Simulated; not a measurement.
# How little is enough? Convergence of the optics of NaScSe2

Numerical settings are varied one series at a time, to find where the response of NaScSe2 stops changing and what that costs.

Program: an electronic-structure code. Level of theory: DFT, PBE, plane-wave PAW, default files, scalar-relativistic, independent-particle optical response without local fields. Results are calculated unless marked as measured.

**1. Set-up**

The structure is trigonal, space group R-3m (No. 166). The conventional cell has a = 3.919 Å, b = 3.919 Å, c = 20.708 Å, α = 90.00°, β = 90.00°, γ = 120.00°. Nearest to Se lie 3 Sc at 2.72 Å and 3 Na at 2.98 Å. Sc has 6 Se at 2.72 Å nearest. Nearest to Na lie 6 Se at 2.98 Å. Farther neighbours and most contacts between anions are not listed.

**2. Ground state and bands**

The self-consistent density comes first; it also tells whether there is a gap, which decides the occupations and the need for a Drude term.

input.yaml

```yaml
crystal:
  lattice:
    - [1.9595499654, 1.1313467, 6.90267]
    - [-1.9595499654, 1.1313467, 6.90267]
    - [0.0, -2.2626934, 6.90267]
  atoms:
    - { symbol: Se, position: [0.76042, 0.76042, 0.76042] }
    - { symbol: Se, position: [0.23958, 0.23958, 0.23958] }
    - { symbol: Sc, position: [0.5, 0.5, 0.5] }
    - { symbol: Na, position: [0.0, 0.0, 0.0] }
kpoints:
  mp_grid: { grid: [7, 7, 7] }
  band_path:
    path:
      - [[0.0, 0.0, 0.0], [0.5, 0.0, 0.0], [0.5, 0.18457544, -0.18457544]]
      - [[0.81542456, 0.5, 0.18457544], [0.5, 0.5, 0.5], [0.0, 0.0, 0.0], [0.34228772, 0.0, -0.34228772]]
      - [[0.65771228, 0.34228772, 0.0], [0.5, 0.5, 0.0], [0.65771228, 0.65771228, 0.18457544], [0.5, 0.5, 0.5]]
      - [[0.5, 0.0, 0.0], [0.81542456, 0.34228772, 0.34228772]]
    npoints: 5
scf:
  occupations: { method: fermi_dirac, width: 0.05 }
  n_extra_bands: 8
hamiltonian:
  xc: pbe
  pseudopotentials: { kind: paw }
output:
  forces: true
  stress: true
  populations: true
  write_bands: true
```

Launch:

```sh
$ dft run input.yaml --threads 4 --pin off --max-ram 8192MiB --backend cpu --events-out ev --progress --plain --runs-dir out
```

Log:

```text
[...]
Crystal: 4 atoms, lattice volume = 91.816 Å³
Basis set: ecut = 420 eV, 1799 PW (Γ), FFT grids on a1−a3, a2−a3, a3, exchange–correlation on 54×54×100 points (8 copies of the dense FFT grid, shifted against one another)
Bands: 34, of which v1, the nominal top of the filled ones, is band 26 counted from 1 (25 counted from 0)
[...]
Space group: R-3m (ITA 166), of the structure as read, at distance tolerance 4.5e-5 Å
k-points: 44 of 343
[...]
preconditioner: auto → Resta (q_TF=auto, 2.482 Å⁻¹)  ε∞=4.2  [insulator: Δε(μ)=1.292 eV  Ē_g=8.706 eV  σ=0.050 eV  W_gap=1.00  n_scr=28 (ndim 8)  ℏωp=15.5 eV  f_vac=0.050  D(μ)=0.00/eV (n_scr^D=0)  ε∞_Penn≈4.2]
[...]
SCF 1 converged in 6 iterations: F = -14566.740031 eV  dr2 = 5.10e-8
[...]
SCF converged after 6 iterations
Free energy (F): -14566.740031 eV
[...]
Fermi energy:    7.878827 eV
[...]
```

Elapsed: 2.3 s, on 4 threads of Arm Neoverse V2, shared host; peak memory 0.46 GiB.

There is a gap, 1.27 eV on the path, so no carriers' term is needed. The cell is left with a pressure of 1.0 GPa and forces up to 0.06 eV/Å, as it stands unrelaxed at this level.

**3. Spectrum**

The spectrum is a sum over vertical transitions between filled and empty bands at the fixed density, so many empty bands are needed.

input.yaml, the sections that differ from step 2:

```yaml
kpoints:
  mp_grid: { grid: [7, 7, 7] }
scf:
  occupations: { method: fixed }
output:
  optics:
    e_range: [0, 15]
    de: 0.05
    sigma: 0.15
    nscf_kmesh: { grid: [10, 10, 10] }
    bands: { spectra_wanted_up_to: 15 }
# crystal, hamiltonian: as in step 2
```

Log:

```text
[...]
Crystal: 4 atoms, lattice volume = 91.816 Å³
Basis set: ecut = 420 eV, 1799 PW (Γ), FFT grids on a1−a3, a2−a3, a3
Bands: 32, of which v1, the nominal top of the filled ones, is band 26 counted from 1 (25 counted from 0)
[...]
k-points: 44 of 343
[...]
SCF 1 converged in 10 iterations: F = -14566.740042 eV  dr2 = 1.03e-12
[...]
SCF converged after 10 iterations
Free energy (F): -14566.740042 eV
[...]
Fermi energy:    7.241880 eV
[...]
(head of the table of spectra)
# eps_inf(xx yy zz) = 8.591550 8.591550 6.893557
# eps_inf_bands = all
# eps_inf_summed_bands(xx yy zz) = 8.548556 8.548556 6.851175
# eps_inf_completed(xx yy zz) = 8.591550 8.591550 6.893557
# k_sum = mesh_cells
# eps2_relative_error = 0.0014
# eps_inf_relative_error = 0.0037
# f_sum_n_eff(xx yy zz) = 21.780488 21.780488 21.819496 of n_electrons = 52.000000
# f_sum_n_eff_momentum_only(xx yy zz) = 19.026039 19.026039 19.053007
# n_bands = 59
# n_bands_set_by = photon_energy
# valid_up_to_ev = 22.727555
# evaluated_top_ev = 78.550000
# all_electron_strengths = true
# band_completion = completed
# lanczos_steps = 7
# wanted_up_to_ev = 15.000000
# change_inside_cells = 0.0002 (estimated)
```

Wall time 45 s (4 threads); peak memory 2.1 GiB.

The Im ε has structure finer than the step of the table below, so its rows give means over 0.5 eV, whole bins alone (the curve runs from 0 to 15 eV). Peaks (eV: height): E ∥ x or y 2.60: 15.5, 4.25: 10.8, 7.25: 5.66; E ∥ z 2.75: 6.25, 4.30: 11.4, 7.25: 9.04.

The Im ε by photon energy; means over each step:

```tsv
photon energy (eV)	E ∥ x or y	E ∥ z
1.0	0	0
1.5	0.00736	1.1e-4
2.0	3.18	0.0839
2.5	12.4	3.52
3.0	6.97	5.20
3.5	4.99	4.48
4.0	9.96	8.09
4.5	9.60	9.39
5.0	7.86	7.10
5.5	6.23	6.94
6.0	4.10	5.74
6.5	3.04	5.89
7.0	4.68	7.64
7.5	4.82	6.64
8.0	4.24	3.21
8.5	4.78	2.85
9.0	3.96	3.02
9.5	3.08	2.58
10.0	2.98	3.18
10.5	2.60	2.70
11.0	2.27	2.60
11.5	1.80	2.31
12.0	1.42	1.70
12.5	1.06	0.958
13.0	0.860	0.839
13.5	0.804	0.859
14.0	0.653	0.709
14.5	0.683	0.672
```

**4. K-mesh of the sum at mesh points**

A plain sum over mesh points converges slowly, because sharp features of the joint density of states are sampled at few places.

input.yaml: that of step 3 with these lines changed.

```diff
@@ -22,3 +22,4 @@
     sigma: 0.15
-    nscf_kmesh: { grid: [10, 10, 10] }
+    nscf_kmesh: { grid: [4, 4, 4] }
+    kdotp_interpolation: "off"
     bands: { spectra_wanted_up_to: 15 }
```

The other runs of the series differ from it in this setting alone.

```tsv
k-mesh of the sum at mesh points	electronic dielectric constant ε∞, mean over x, y and z (by symmetry where fewer were run)	against the last (%)	curve against the last (%)	time	memory (GiB)
4×4×4	9.419	+17.36	39.9	4.6 s	0.43
5×5×5	8.829	+10.01	26.8	5.4 s	0.45
7×7×7	8.273	+3.08	16.5	8.6 s	0.61
10×10×10	8.064	+0.48	7.2	18 s	1.1
13×13×13	8.031	+0.07	5.0	32 s	1.8
18×18×18	8.026	+0.00	0.0	77 s	4
```

The curve's departure is the area between Im ε of a run and of the last, over the area under the last, as far as both reach. Times are for 4 threads of Arm Neoverse V2, shared host.

The Im ε, E ∥ x or y has structure finer than the step of the table below, so its rows give means over 0.5 eV, whole bins alone (the curve runs from 0 to 15 eV). Peaks (eV: height): 4×4×4 2.00: 14.1, 2.50: 38.2, 4.30: 13.6, 7.20: 9.97, 7.75: 6.72; 10×10×10 2.60: 14.9, 3.05: 8.40, 4.20: 10.9, 7.25: 5.89; 18×18×18 2.65: 15.4, 4.25: 10.9, 7.30: 5.68.

The runs together, line E ∥ x or y. The Im ε, E ∥ x or y by photon energy; means over each step:

```tsv
photon energy (eV)	4×4×4	10×10×10	18×18×18
1.0	0	0	0
1.5	0.159	0.0255	0.0102
2.0	8.49	3.87	3.19
2.5	24.5	12.0	12.4
3.0	2.54	7.28	6.95
3.5	6.13	4.81	4.95
4.0	9.81	9.78	9.98
4.5	9.91	9.70	9.58
5.0	6.63	7.77	7.88
5.5	5.66	6.25	6.22
6.0	5.85	4.06	4.09
6.5	3.24	3.16	3.04
7.0	5.84	4.70	4.67
7.5	4.72	4.57	4.82
8.0	4.57	4.50	4.25
8.5	5.04	4.70	4.76
9.0	2.38	3.88	4.01
9.5	1.51	3.10	3.06
10.0	3.30	2.98	2.97
10.5	2.70	2.70	2.61
11.0	2.17	2.22	2.26
11.5	2.73	1.75	1.81
12.0	2.17	1.43	1.40
12.5	1.10	1.08	1.08
13.0	0.779	0.882	0.845
13.5	0.733	0.757	0.816
14.0	0.510	0.648	0.647
14.5	0.593	0.715	0.687
```

From 10×10×10 on, the result stays within 1 % of the last run, at 23 % of its time. The whole curve is within 5 % from 13×13×13 on.

**5. K-mesh with k·p interpolation**

Interpolation inside the mesh's cells should converge on much coarser meshes.

input.yaml: that of step 4 with these lines changed.

```diff
@@ -23,3 +23,2 @@
     nscf_kmesh: { grid: [4, 4, 4] }
-    kdotp_interpolation: "off"
     bands: { spectra_wanted_up_to: 15 }
```

The other runs of the series differ from it in this setting alone.

```tsv
k-mesh with k·p interpolation	electronic dielectric constant ε∞, mean over x, y and z (by symmetry where fewer were run)	against the last (%)	main peak (eV)	curve against the last (%)	time	memory (GiB)
4×4×4	8.026	+0.00	2.61	0.2	12 s	0.78
6×6×6	8.025	-0.01	2.62	0.0	29 s	1.1
8×8×8	8.025	-0.01	2.62	0.0	56 s	1.5
10×10×10	8.026	+0.00	2.62	0.1	45 s	2.1
14×14×14	8.025	+0.00	2.62	0.0	1.7 min	4.1
```

Times are for 4 threads of Arm Neoverse V2, shared host.

The Im ε, E ∥ x or y has structure finer than the step of the table below, so its rows give means over 0.5 eV, whole bins alone (the curve runs from 0 to 15 eV). Peaks (eV: height): 4×4×4 2.60: 15.5, 4.25: 10.8, 7.25: 5.65; 8×8×8 2.60: 15.5, 4.25: 10.8, 7.25: 5.66; 14×14×14 2.60: 15.5, 4.25: 10.8, 7.25: 5.66.

The runs together, line E ∥ x or y. The Im ε, E ∥ x or y by photon energy; means over each step:

```tsv
photon energy (eV)	4×4×4	8×8×8	14×14×14
1.0	0	0	0
1.5	0.00773	0.00748	0.00745
2.0	3.18	3.18	3.18
2.5	12.4	12.4	12.4
3.0	6.97	6.96	6.96
3.5	5.00	4.98	4.98
4.0	9.96	9.96	9.96
4.5	9.60	9.61	9.60
5.0	7.86	7.86	7.86
5.5	6.23	6.22	6.22
6.0	4.10	4.10	4.10
6.5	3.04	3.04	3.04
7.0	4.68	4.68	4.68
7.5	4.82	4.82	4.82
8.0	4.24	4.24	4.24
8.5	4.77	4.78	4.78
9.0	3.96	3.96	3.96
9.5	3.08	3.08	3.08
10.0	2.98	2.98	2.98
10.5	2.60	2.60	2.60
11.0	2.27	2.27	2.27
11.5	1.79	1.80	1.80
12.0	1.42	1.42	1.42
12.5	1.06	1.06	1.06
13.0	0.859	0.859	0.859
13.5	0.803	0.804	0.804
14.0	0.654	0.653	0.653
14.5	0.682	0.682	0.683
```

Even the cheapest run, 4×4×4, lies within 1 % of the last. The whole curve is within 5 % from 4×4×4 on.

**6. Number of bands**

Each empty band adds transitions at higher energy and a little to the static response.

input.yaml: that of step 5 with these lines changed.

```diff
@@ -22,3 +22,3 @@
     sigma: 0.15
-    nscf_kmesh: { grid: [4, 4, 4] }
-    bands: { spectra_wanted_up_to: 15 }
+    nscf_kmesh: { grid: [10, 10, 10] }
+    bands: { spectra_wanted_up_to: 6 }
```

The other runs of the series differ from it in this setting alone.

```tsv
number of bands	ε∞ from the summed bands alone	against the last (%)	main peak (eV)	time	memory (GiB)
39 bands	7.813	-2.43	2.62	36 s	1.6
47 bands	7.954	-0.68	2.62	39 s	1.9
59 bands	7.983	-0.32	2.62	45 s	2.1
83 bands	7.997	-0.13	2.62	54 s	2.5
125 bands	8.008	+0.00	2.62	76 s	3
```

Times are for 4 threads of Arm Neoverse V2, shared host.

The runs together, line E ∥ x or y. Im ε, E ∥ x or y against photon energy; read off at these points:

```tsv
photon energy (eV)	39 bands	59 bands	125 bands
1.60	0.00122	0.00123	0.00124
1.80	0.232	0.233	0.234
2.00	2.91	2.92	2.92
2.20	6.60	6.60	6.60
2.40	10.6	10.6	10.6
2.60	15.5	15.5	15.5
2.80	11.2	11.2	11.1
3.00	6.09	6.08	6.08
3.20	4.39	4.39	4.39
3.40	4.04	4.04	4.04
3.60	5.35	5.35	5.35
3.80	8.66	8.66	8.67
4.00	10.2	10.2	10.2
4.20	10.8	10.8	10.8
4.25	10.8	10.8	10.8
4.40	10.4	10.4	10.4
4.60	8.96	8.96	8.95
4.80	7.52	7.52	7.52
5.00	7.97	7.97	7.97
5.20	7.96	7.96	7.96
5.40	6.77	6.77	6.77
5.60	5.69	5.69	5.69
5.80	4.68	4.68	4.67
6.00	4.34	4.34	4.34
```

From 47 bands on, the result stays within 1 % of the last run, at 51 % of its time. With the program's estimate for the higher bands added, the runs give 8.026 to 8.027, so the estimate removes most of this error.

**7. Basis size**

The basis has to describe filled and empty states alike.

input.yaml: that of step 6 with these lines changed.

```diff
@@ -17,2 +17,4 @@
   pseudopotentials: { kind: paw }
+basis:
+  ecutwfc: 230.0
 output:
@@ -23,2 +25,2 @@
     nscf_kmesh: { grid: [10, 10, 10] }
-    bands: { spectra_wanted_up_to: 6 }
+    bands: { spectra_wanted_up_to: 15 }
```

The other runs of the series differ from it in this setting alone.

```tsv
basis size	electronic dielectric constant ε∞, mean over x, y and z (by symmetry where fewer were run)	against the last (%)	main peak (eV)	curve against the last (%)	time	memory (GiB)
230 eV	7.986	-0.50	2.63	2.4	29 s	2
290 eV	8.03	+0.05	2.62	0.3	33 s	2
360 eV	8.025	-0.01	2.62	0.0	39 s	2
420 eV	8.026	-0.00	2.62	0.0	45 s	2.1
520 eV	8.026	-0.00	2.62	0.0	58 s	2.2
670 eV	8.026	+0.00	2.62	0.0	78 s	2.5
```

Times are for 4 threads of Arm Neoverse V2, shared host.

Even the cheapest run, 230 eV, lies within 1 % of the last. The whole curve is within 5 % from 230 eV on.

**8. K-mesh of the static perturbation run**

This series holds local fields and the functional's kernel, unlike the sums above. Perturbation theory needs no empty bands, but the field response converges with the mesh more slowly than the energy.

input.yaml, the sections that differ from step 7:

```yaml
kpoints:
  mp_grid: { grid: [4, 4, 4] }
dielectric:
  field_mesh: kpoints
# crystal, scf, hamiltonian: as in step 7
# basis: removed
# output: removed
```

The other runs of the series differ from it in this setting alone.

```tsv
k-mesh of the static perturbation run	electronic dielectric constant ε∞, mean over x, y and z (by symmetry where fewer were run)	against the last (%)	time	memory (GiB)
4×4×4	6.564	-7.74	16 s	0.71
5×5×5	6.807	-4.33	25 s	0.84
7×7×7	7.035	-1.11	65 s	1.4
9×9×9	7.115	+0.00	2.1 min	2.3
```

Times are for 4 threads of Arm Neoverse V2, shared host.

The last two runs still differ by 1.1 %, so the k-mesh of the static perturbation run isn't converged to 1 % within this series.

**9. Summary of results**

```yaml
k_mesh_of_the_sum_at_mesh_points: 10×10×10 (8.064, 18 s)
k_mesh_with_k_p_interpolation: 4×4×4 (8.026, 12 s)
number_of_bands: 47 bands (7.954, 39 s)
basis_size: 230 eV (7.986, 29 s)
k_mesh_of_the_static_perturbation_run: not converged (7.115, 2.1 min)
```

In words: Settings that hold the static response within 1 %: k-mesh of the sum at mesh points: 10×10×10; number of bands (summed bands alone): 47 bands; basis size: 230 eV; k-mesh with k·p interpolation: 4×4×4. Not converged here: k-mesh of the static perturbation run. The static response is most sensitive to the k-mesh of the sum at mesh points, where the cheapest run is off by 17.4 %. For the whole curve within 5 %: k-mesh of the sum at mesh points: 13×13×13; k-mesh with k·p interpolation: 4×4×4; basis size: 230 eV. Converging each setting alone doesn't prove that they hold together. Convergence concerns the numerics only. In the base spectrum excitons and phonon-assisted transitions are missing, and so are local fields; PBE gaps are as a rule too small, which pulls the onset down and ε∞ up. In the base run ε includes the program's bounded estimate of what the bands above those summed add.

[Logs are printed without paths, hosts, clocks, repeated set-up lines and the standing remarks that a program may print on its own settings, such as how far it seeks lower states.]

[Hosts, paths, dates, database ids (printed as entryN), source tags and the programs' standing remarks are cut or masked in the printed files.]
